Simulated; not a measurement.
# MgO (Periclase, Fm-3m): heat capacity C_V against temperature, fitted and tested on a withheld row

The database entry behind the starting cell differs from later determinations by our own check (about 0.1 % long), so it need not match the best structure at ambient conditions.

System: MgO (Periclase, Fm-3m), 1 Mg and 1 O in the cell. Cell as run: a = 2.942, b = 2.942, c = 2.942 Å, angles 60.0, 60.0, 60.0°, 2 atoms. From the study “Lattice dynamics of MgO (Periclase, Fm-3m)”.

Method: DFT LDA, scalar-relativistic, plane waves, PAW; PAW set soft_1. Settings shared by all rows: cutoff 420 eV, 8×8×8 k-mesh, 4×4×4 q-mesh, fixed occupations, PAW set soft 1. Without the field, the optical modes at Γ form one degenerate level at 407 cm⁻¹. With the macroscopic field of the longitudinal modes the top of the zone-centre spectrum lies at 714 cm⁻¹, against 407 cm⁻¹ without it. These are harmonic frequencies at zero temperature: anharmonic shifts, linewidths and thermal expansion are left out.

Harmonic thermodynamic functions per atom, from the density of states. Interpolated from a 4×4×4 q mesh.

Computed values, one withheld:

```tsv
temperature (K)	heat capacity C_V (J/mol-atom/K)
0	0.00
50	0.41
100	3.85
200	13.18
300	18.31
400	20.83
500	22.18
600	?
700	23.47
800	23.80
900	24.04
1000	24.20
```

**Question.** What heat capacity C_V should the row at temperature = 600 K hold? Fit a suitable law to the other rows.

**Law.** At high temperature the harmonic heat capacity approaches 3R as C_V = 3R (1 − Θ²/20T²), a straight line in 1/T², with Θ the second-moment Debye temperature. Only rows above 0.85 × 3R are used. In symbols, C_V = c0 + c1 (10⁴/T²), with heat capacity C_V in J/mol-atom/K.

**Fit.** Least squares on 5 rows: the means are 0.0196758 for 10⁴/T² and 23.538 for the value; the sums about the means are Sxx = 5.7737e-4 and Sxy = -0.0387963. So c1 = Sxy/Sxx = -67.1954 and c0 = 23.538 − c1 × 0.0196758 = 24.8601.

```tsv
temperature (K)	10⁴/T²	computed	fit	computed − fit
500	0.04	22.18	22.172	0.008
700	0.020408	23.47	23.489	-0.019
800	0.015625	23.80	23.810	-0.010
900	0.012346	24.04	24.031	0.009
1000	0.01	24.20	24.188	0.012
```

The intercept, 24.86, stands against 3R = 24.94 J/(mol K). From the slope, Θ = √(−20 × 10⁴ c1 / c0) = 735 K. The 1/T⁴ term that the line leaves out flattens the slope, so this Θ is somewhat low.

**Prediction.** At temperature = 600 K, 10⁴/T² = 0.027778, so the law predicts 22.994 J/mol-atom/K. The computed value is 22.97 J/mol-atom/K, 0.024 below the prediction (0.1 % of it). The row lies between fitted rows, so this is an interpolation. The miss is 1.9 times the rms residual of the fit, 0.012.

Measured cost: 17 s on 4 threads of Arm Neoverse V2, shared host (DFPT phonons, LDA, MgO, 2 atoms, k-mesh 8×8×8, cutoff 420 eV, q-mesh 4×4×4).

[Logs are printed without paths, hosts, clocks, repeated set-up lines and the standing remarks that a program may print on its own settings, such as how far it seeks lower states.]

[Hosts, paths, dates, database ids (printed as entryN), source tags and the programs' standing remarks are cut or masked in the printed files.]
